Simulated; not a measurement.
## Si2Mo (I4/mmm): energy less the reference against strain, fitted and tested on a withheld row

The database entry behind the starting cell is an old determination (1927), so it need not match the best structure at ambient conditions.

System: Si2Mo (I4/mmm), 2 Si and 1 Mo in the cell. From the study “Si2Mo (I4/mmm): modes against uniaxial strain along c”.

Method: DFT PBEsol, scalar-relativistic, plane waves, PAW; PAW set soft_1. Settings shared by all rows: cutoff 420 eV. The PAW files were made for PBE; the program adapts parts of them to the functional of the run, but their partial waves stay those of PBE, an approximation that was not tested in this session. Only the zone centre was solved, so an instability at another wavevector cannot show here.

Stress is positive in compression; energies are extrapolated to zero smearing, and E0 is that at rest; the edges not held and the atoms are relaxed in each cell; all runs use 20×20×20 k points and Methfessel-Paxton smearing of 0.2 eV.

Computed values, one withheld:

```tsv
strain (%)	energy less the reference (meV/atom)
-4	36.61
-3	19.99
-2	8.63
-1	2.10
0	0.00
1	?
2	7.60
3	16.61
4	28.67
```

Q: Choose a law, fit it, and give the withheld energy less the reference (strain = 1 %).

**Law.** Counted from rest, the energy starts with the square of the strain, and a cubic term holds the first anharmonic part. In symbols, E = c2 x² + c3 x³, x in %, with energy less the reference in meV/atom.

**Fit.** Least squares on 7 rows gives c2 = 2.038 and c3 = -0.062146.

```tsv
strain (%)	computed	fit	computed − fit
-4	36.61	36.585	0.025
-3	19.99	20.020	-0.030
-2	8.63	8.649	-0.019
-1	2.10	2.100	0.000
2	7.60	7.655	-0.055
3	16.61	16.664	-0.054
4	28.67	28.631	0.039
```

The cubic term is negative, so stretching costs less than compression of the same size.

**Prediction.** At strain = 1 % the law predicts 1.976 meV/atom. The computed value is 1.95 meV/atom, 0.026 below the prediction. The row lies between fitted rows, so this is an interpolation. The miss is smaller than the rms residual of the fit, 0.037.

Wall times in the study that this comes from, which may hold more runs than are used here (PBEsol, Si2Mo, 3 atoms, cutoff 420 eV), all on 4 threads of Arm Neoverse V1, shared host:

| run | k-mesh | runs | wall time |
| --- | --- | --- | --- |
| cell relaxation | 18×18×18 | 1 | 19 s |
| cell relaxation | 20×20×20 | 9 | 20 to 33 s each |
| DFPT phonons | 20×20×20 | 9 | 81 to 93 s each |

[Logs are printed without paths, hosts, clocks, repeated set-up lines and the standing remarks that a program may print on its own settings, such as how far it seeks lower states.]

[Hosts, paths, dates, database ids (printed as entryN), source tags and the programs' standing remarks are cut or masked in the printed files.]
